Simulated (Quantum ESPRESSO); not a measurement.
# Cu3Au (Auricupride): parallel and opposed starts, part 2 of 2

Wanted: the moments of Cu3Au (Auricupride) and the energy of each order that was tried.

Quantum ESPRESSO 7.5; PBE; plane waves with GBRV 1.5 PBE potentials, no spin-orbit coupling.

So far: Starting point; Run 1, typed as ferro +++; Run 2 (antiferro q=(1/2,1/2,1/2) +−+−+−).

## (4) Start 3: antiferro q=(0,0,1/2) +−+−+−

The cell is doubled to 8 atoms to hold this order.

File pw.in:

```
&CONTROL
  calculation = 'scf'
  prefix = 'pwscf'
  outdir = './tmp'
  pseudo_dir = './pseudo'
  disk_io = 'nowf'
/
&SYSTEM
  ibrav = 0
  celldm(1) = 8
  nat = 8
  ntyp = 3
  ecutwfc = 40
  ecutrho = 280
  nbnd = 83
  occupations = 'smearing'
  smearing = 'fd'
  degauss = 0.00367493
  nspin = 2
  starting_magnetization(1) = 0.0263
  starting_magnetization(2) = -0.0263
  starting_magnetization(3) = 0
/
&ELECTRONS
  conv_thr = 1.6d-08
  electron_maxstep = 150
  mixing_beta = 0.3
/
ATOMIC_SPECIES
Cu1    63.5460 cu_pbe_v1.2.uspp.F.UPF
Cu2    63.5460 cu_pbe_v1.2.uspp.F.UPF
Au    196.9666 au_pbe_v1.uspp.F.UPF
CELL_PARAMETERS alat
   0.8834469632625    0.0000000000000    0.0000000000000
   0.0000000000000    0.8834469632625    0.0000000000000
   0.0000000000000    0.0000000000000    1.7668939265251
ATOMIC_POSITIONS crystal
Cu1     0.0000000000    0.5000000000    0.2500000000
Cu2     0.0000000000    0.5000000000    0.7500000000
Cu1     0.5000000000    0.0000000000    0.2500000000
Cu2     0.5000000000    0.0000000000    0.7500000000
Cu1     0.5000000000    0.5000000000    0.0000000000
Cu2     0.5000000000    0.5000000000    0.5000000000
Au      0.0000000000    0.0000000000    0.0000000000
Au      0.0000000000    0.0000000000    0.5000000000
K_POINTS automatic
8 8 4 0 0 0
```

Run with:

```
> OMP_NUM_THREADS=1 mpirun -n 4 pw.x -nk 4 -in pw.in > pw.out
```

Log:

```text
     [... lines left out ...]
Program PWSCF v.7.5 starts
     [... lines left out ...]
     number of atoms/cell      =            8
     [... lines left out ...]
     number of electrons       =       136.00
     number of Kohn-Sham states=           83
     kinetic-energy cutoff     =      40.0000  Ry
     charge density cutoff     =     280.0000  Ry
     scf convergence threshold =      1.6E-08
     [... lines left out ...]
      8 Sym. Ops. (no inversion) found
     [... lines left out ...]
     number of k points=    45  Fermi-Dirac smearing, width (Ry)=  0.0037
     [... lines left out ...]
     iteration # 16     ecut=    40.00 Ry     beta= 0.30
     [... lines left out ...]
     Magnetic moment per site  (integrated on atomic sphere of radius R)
     atom   1 (R=0.258)  charge= 17.9629  magn=  0.0000
     atom   2 (R=0.258)  charge= 17.9629  magn= -0.0000
     atom   3 (R=0.258)  charge= 17.9629  magn=  0.0000
     atom   4 (R=0.258)  charge= 17.9629  magn= -0.0000
     atom   5 (R=0.258)  charge= 17.9627  magn=  0.0000
     atom   6 (R=0.258)  charge= 17.9634  magn= -0.0000
     atom   7 (R=0.258)  charge=  8.7603  magn=  0.0000
     atom   8 (R=0.258)  charge=  8.7616  magn= -0.0000
     [... lines left out ...]
     the Fermi energy is    16.1852 ev
!    total energy              =   -2652.68988182 Ry
     estimated scf accuracy    <          8.4E-09 Ry
     smearing contrib. (-TS)   =      -0.00190722 Ry
     [... lines left out ...]
     total magnetization       =     0.00 Bohr mag/cell
     absolute magnetization    =     0.00 Bohr mag/cell
     convergence has been achieved in  16 iterations
```

Run time: 2.3 min. Hardware: 4 MPI ranks of Intel Xeon 6975P-C (Granite Rapids), shared host; peak memory 0.98 GiB.

The spin moment in the atom's sphere vanishes on all atoms.

Numbers from this step:

```
smearing term TS       : 0.02595 eV
magnetization          : 0 μB
absolute magnetization : 0 μB
final state            : non-magnetic
```

## (5) Start 4: antiferro q=(0,0,1/2) +−−++−

The cell is doubled to 8 atoms to hold this order.

Changes to pw.in since step 4:

```diff
@@ -39,4 +39,4 @@
 Cu2     0.0000000000    0.5000000000    0.7500000000
-Cu1     0.5000000000    0.0000000000    0.2500000000
-Cu2     0.5000000000    0.0000000000    0.7500000000
+Cu2     0.5000000000    0.0000000000    0.2500000000
+Cu1     0.5000000000    0.0000000000    0.7500000000
 Cu1     0.5000000000    0.5000000000    0.0000000000
```

Log:

```text
     [... lines left out ...]
Program PWSCF v.7.5 starts
     [... lines left out ...]
     number of atoms/cell      =            8
     [... lines left out ...]
     number of electrons       =       136.00
     number of Kohn-Sham states=           83
     kinetic-energy cutoff     =      40.0000  Ry
     charge density cutoff     =     280.0000  Ry
     scf convergence threshold =      1.6E-08
     [... lines left out ...]
      8 Sym. Ops. (no inversion) found
     [... lines left out ...]
     number of k points=    45  Fermi-Dirac smearing, width (Ry)=  0.0037
     [... lines left out ...]
     iteration # 15     ecut=    40.00 Ry     beta= 0.30
     [... lines left out ...]
     Magnetic moment per site  (integrated on atomic sphere of radius R)
     atom   1 (R=0.258)  charge= 17.9629  magn= -0.0000
     atom   2 (R=0.258)  charge= 17.9629  magn=  0.0000
     atom   3 (R=0.258)  charge= 17.9629  magn=  0.0000
     atom   4 (R=0.258)  charge= 17.9629  magn= -0.0000
     atom   5 (R=0.258)  charge= 17.9627  magn=  0.0000
     atom   6 (R=0.258)  charge= 17.9634  magn= -0.0000
     atom   7 (R=0.258)  charge=  8.7604  magn=  0.0000
     atom   8 (R=0.258)  charge=  8.7616  magn= -0.0000
     [... lines left out ...]
     the Fermi energy is    16.1852 ev
!    total energy              =   -2652.68988182 Ry
     estimated scf accuracy    <          7.9E-09 Ry
     smearing contrib. (-TS)   =      -0.00190722 Ry
     [... lines left out ...]
     total magnetization       =    -0.00 Bohr mag/cell
     absolute magnetization    =     0.00 Bohr mag/cell
     convergence has been achieved in  15 iterations
```

It took 1.9 min on 4 MPI ranks; peak memory 0.92 GiB.

Numbers from this step:

- smearing term TS: 0.02595 eV
- magnetization: 0 μB
- absolute magnetization: 0 μB
- final state: non-magnetic
- largest moment: 0 μB

## (6) Run 5 (antiferro q=(0,1/2,1/2) +−+−+−)

This order needs a doubled cell of 8 atoms.

File pw.in:

```
&CONTROL
  calculation = 'scf'
  prefix = 'pwscf'
  outdir = './tmp'
  pseudo_dir = './pseudo'
  disk_io = 'nowf'
/
&SYSTEM
  ibrav = 0
  celldm(1) = 8
  nat = 8
  ntyp = 3
  ecutwfc = 40
  ecutrho = 280
  nbnd = 83
  occupations = 'smearing'
  smearing = 'fd'
  degauss = 0.00367493
  nspin = 2
  starting_magnetization(1) = 0.0263
  starting_magnetization(2) = -0.0263
  starting_magnetization(3) = 0
/
&ELECTRONS
  conv_thr = 1.6d-08
  electron_maxstep = 150
  mixing_beta = 0.3
/
ATOMIC_SPECIES
Cu1    63.5460 cu_pbe_v1.2.uspp.F.UPF
Cu2    63.5460 cu_pbe_v1.2.uspp.F.UPF
Au    196.9666 au_pbe_v1.uspp.F.UPF
CELL_PARAMETERS alat
   0.8834469632625    0.0000000000000    0.0000000000000
   0.0000000000000    1.7668939265251    0.0000000000000
   0.0000000000000    0.8834469632625    0.8834469632625
ATOMIC_POSITIONS crystal
Cu1     0.0000000000    0.0000000000    0.5000000000
Cu2     0.0000000000    0.5000000000    0.5000000000
Cu1     0.5000000000    0.7500000000    0.5000000000
Cu2     0.5000000000    0.2500000000    0.5000000000
Cu1     0.5000000000    0.2500000000    0.0000000000
Cu2     0.5000000000    0.7500000000    0.0000000000
Au      0.0000000000    0.0000000000    0.0000000000
Au      0.0000000000    0.5000000000    0.0000000000
K_POINTS automatic
8 4 8 0 0 0
```

Log:

```text
     [... lines left out ...]
Program PWSCF v.7.5 starts
     [... lines left out ...]
     number of atoms/cell      =            8
     [... lines left out ...]
     number of electrons       =       136.00
     number of Kohn-Sham states=           83
     kinetic-energy cutoff     =      40.0000  Ry
     charge density cutoff     =     280.0000  Ry
     scf convergence threshold =      1.6E-08
     [... lines left out ...]
      4 Sym. Ops. (no inversion) found
     [... lines left out ...]
     number of k points=    65  Fermi-Dirac smearing, width (Ry)=  0.0037
     [... lines left out ...]
     iteration # 15     ecut=    40.00 Ry     beta= 0.30
     [... lines left out ...]
     Magnetic moment per site  (integrated on atomic sphere of radius R)
     atom   1 (R=0.258)  charge= 17.9627  magn=  0.0000
     atom   2 (R=0.258)  charge= 17.9631  magn= -0.0000
     atom   3 (R=0.258)  charge= 17.9630  magn=  0.0000
     atom   4 (R=0.258)  charge= 17.9630  magn=  0.0000
     atom   5 (R=0.258)  charge= 17.9630  magn=  0.0000
     atom   6 (R=0.258)  charge= 17.9630  magn=  0.0000
     atom   7 (R=0.258)  charge=  8.7606  magn=  0.0000
     atom   8 (R=0.258)  charge=  8.7612  magn= -0.0000
     [... lines left out ...]
     the Fermi energy is    16.1852 ev
!    total energy              =   -2652.68988172 Ry
     estimated scf accuracy    <          3.5E-09 Ry
     smearing contrib. (-TS)   =      -0.00190721 Ry
     [... lines left out ...]
     total magnetization       =    -0.00 Bohr mag/cell
     absolute magnetization    =     0.00 Bohr mag/cell
     convergence has been achieved in  15 iterations
```

Wall time 3.1 min (4 MPI ranks); peak memory 1.1 GiB; 12 min of CPU time.

Read from the output:

```
smearing term TS       : 0.02595 eV
magnetization          : 0 μB
absolute magnetization : 0 μB
final state            : non-magnetic
largest moment         : 0 μB
```

## (7) Start 6: ferri ++−

File pw.in:

```
&CONTROL
  calculation = 'scf'
  prefix = 'pwscf'
  outdir = './tmp'
  pseudo_dir = './pseudo'
  disk_io = 'nowf'
/
&SYSTEM
  ibrav = 0
  celldm(1) = 8
  nat = 4
  ntyp = 3
  ecutwfc = 40
  ecutrho = 280
  nbnd = 44
  occupations = 'smearing'
  smearing = 'fd'
  degauss = 0.00367493
  nspin = 2
  starting_magnetization(1) = 0.0263
  starting_magnetization(2) = -0.0263
  starting_magnetization(3) = 0
/
&ELECTRONS
  conv_thr = 8d-09
  electron_maxstep = 150
  mixing_beta = 0.3
/
ATOMIC_SPECIES
Cu1    63.5460 cu_pbe_v1.2.uspp.F.UPF
Cu2    63.5460 cu_pbe_v1.2.uspp.F.UPF
Au    196.9666 au_pbe_v1.uspp.F.UPF
CELL_PARAMETERS alat
   0.8834469632625    0.0000000000000    0.0000000000000
   0.0000000000000    0.8834469632625    0.0000000000000
   0.0000000000000    0.0000000000000    0.8834469632625
ATOMIC_POSITIONS crystal
Cu1     0.0000000000    0.5000000000    0.5000000000
Cu1     0.5000000000    0.0000000000    0.5000000000
Cu2     0.5000000000    0.5000000000    0.0000000000
Au      0.0000000000    0.0000000000    0.0000000000
K_POINTS automatic
8 8 8 0 0 0
```

Log:

```text
     [... lines left out ...]
Program PWSCF v.7.5 starts
     [... lines left out ...]
     number of atoms/cell      =            4
     [... lines left out ...]
     number of electrons       =        68.00
     number of Kohn-Sham states=           44
     kinetic-energy cutoff     =      40.0000  Ry
     charge density cutoff     =     280.0000  Ry
     scf convergence threshold =      8.0E-09
     [... lines left out ...]
     16 Sym. Ops., with inversion, found
     [... lines left out ...]
     number of k points=    75  Fermi-Dirac smearing, width (Ry)=  0.0037
     [... lines left out ...]
     iteration # 14     ecut=    40.00 Ry     beta= 0.30
     [... lines left out ...]
     Magnetic moment per site  (integrated on atomic sphere of radius R)
     atom   1 (R=0.258)  charge= 17.9628  magn= -0.0000
     atom   2 (R=0.258)  charge= 17.9628  magn= -0.0000
     atom   3 (R=0.258)  charge= 17.9628  magn= -0.0000
     atom   4 (R=0.258)  charge=  8.7607  magn= -0.0000
     [... lines left out ...]
     the Fermi energy is    16.1852 ev
!    total energy              =   -1326.34494096 Ry
     estimated scf accuracy    <          2.9E-09 Ry
     smearing contrib. (-TS)   =      -0.00095359 Ry
     [... lines left out ...]
     total magnetization       =    -0.00 Bohr mag/cell
     absolute magnetization    =     0.00 Bohr mag/cell
     convergence has been achieved in  14 iterations
```

Run time: 37 s. Hardware: 4 MPI ranks; peak memory 0.68 GiB.

Numbers from this step:

- smearing term TS: 0.01297 eV
- magnetization: 0 μB
- absolute magnetization: 0 μB
- final state: non-magnetic
- largest moment: 0 μB

## (8) Run 7, typed as no spin polarisation

File pw.in:

```
&CONTROL
  calculation = 'scf'
  prefix = 'pwscf'
  outdir = './tmp'
  pseudo_dir = './pseudo'
  disk_io = 'nowf'
/
&SYSTEM
  ibrav = 0
  celldm(1) = 8
  nat = 4
  ntyp = 2
  ecutwfc = 40
  ecutrho = 280
  nbnd = 44
  occupations = 'smearing'
  smearing = 'fd'
  degauss = 0.00367493
/
&ELECTRONS
  conv_thr = 8d-09
  electron_maxstep = 150
  mixing_beta = 0.3
/
ATOMIC_SPECIES
Cu     63.5460 cu_pbe_v1.2.uspp.F.UPF
Au    196.9666 au_pbe_v1.uspp.F.UPF
CELL_PARAMETERS alat
   0.8834469632625    0.0000000000000    0.0000000000000
   0.0000000000000    0.8834469632625    0.0000000000000
   0.0000000000000    0.0000000000000    0.8834469632625
ATOMIC_POSITIONS crystal
Cu      0.0000000000    0.5000000000    0.5000000000
Cu      0.5000000000    0.0000000000    0.5000000000
Cu      0.5000000000    0.5000000000    0.0000000000
Au      0.0000000000    0.0000000000    0.0000000000
K_POINTS automatic
8 8 8 0 0 0
```

Log:

```text
     [... lines left out ...]
Program PWSCF v.7.5 starts
     [... lines left out ...]
     number of atoms/cell      =            4
     [... lines left out ...]
     number of electrons       =        68.00
     number of Kohn-Sham states=           44
     kinetic-energy cutoff     =      40.0000  Ry
     charge density cutoff     =     280.0000  Ry
     scf convergence threshold =      8.0E-09
     [... lines left out ...]
     48 Sym. Ops., with inversion, found
     [... lines left out ...]
     number of k points=    35  Fermi-Dirac smearing, width (Ry)=  0.0037
     [... lines left out ...]
     iteration # 12     ecut=    40.00 Ry     beta= 0.30
     [... lines left out ...]
     the Fermi energy is    16.1852 ev
!    total energy              =   -1326.34495101 Ry
     estimated scf accuracy    <          1.7E-10 Ry
     smearing contrib. (-TS)   =      -0.00095360 Ry
     [... lines left out ...]
     convergence has been achieved in  12 iterations
```

It took 11 s on 4 MPI ranks; peak memory 0.41 GiB.

This step gave:

```yaml
smearing_term_ts: 0.01297 eV
final_state: non-magnetic (no spin polarisation)
```

## (9) The states side by side

An order is kept where moments of 0.15 μB or more survive with the typed signs; meshes match where a doubled cell samples the same k points as the first cell.

Orders:

```csv
start,final state,typed order kept,energy over the lowest (meV a seeded atom),largest site moment (μB),net moment (μB a cell of the first run),mesh matched,CPU time (s)
ferro +++,non-magnetic,no,0.04557,0,0,yes,71.32
"antiferro q=(1/2,1/2,1/2) +-+-+-",non-magnetic,no,0.04628,0,0,yes,528
"antiferro q=(0,0,1/2) +-+-+-",non-magnetic,no,0.04579,0,0,yes,548
"antiferro q=(0,0,1/2) +--++-",non-magnetic,no,0.04579,0,0,yes,463.8
"antiferro q=(0,1/2,1/2) +-+-+-",non-magnetic,no,0.04602,0,0,yes,743.7
ferri ++-,non-magnetic,no,0.04555,0,0,yes,148
no spin polarisation,non-magnetic,-,0,0,0,yes,42.4
```

## (10) Summary of results

| Item | Value |
| --- | --- |
| lowest state found | non-magnetic (from ferro +++, antiferro q=(1/2,1/2,1/2) +-+-+-, antiferro q=(0,0,1/2) +-+-+-, antiferro q=(0,0,1/2) +--++-, antiferro q=(0,1/2,1/2) +-+-+-, ferri ++- and no spin polarisation) |
| largest site moment | 0 μB |

In words: The lowest state carries no moment, and no start kept one. This is the lowest of 7 collinear or spinless starts, no proof of the ground state.

[Logs and program files are shortened in this print: banners, set-up blocks, solver, clock and traceback lines can be left out without a mark of their own.]

[Logs are printed without paths, hosts, clocks, repeated set-up lines and the standing remarks that a program may print on its own settings, such as how far it seeks lower states.]

[Hosts, paths, dates, database ids (printed as entryN), source tags and the programs' standing remarks are cut or masked in the printed files.]

[Where a cell is said to come from a database of computed structures, the database is the Materials Project.]
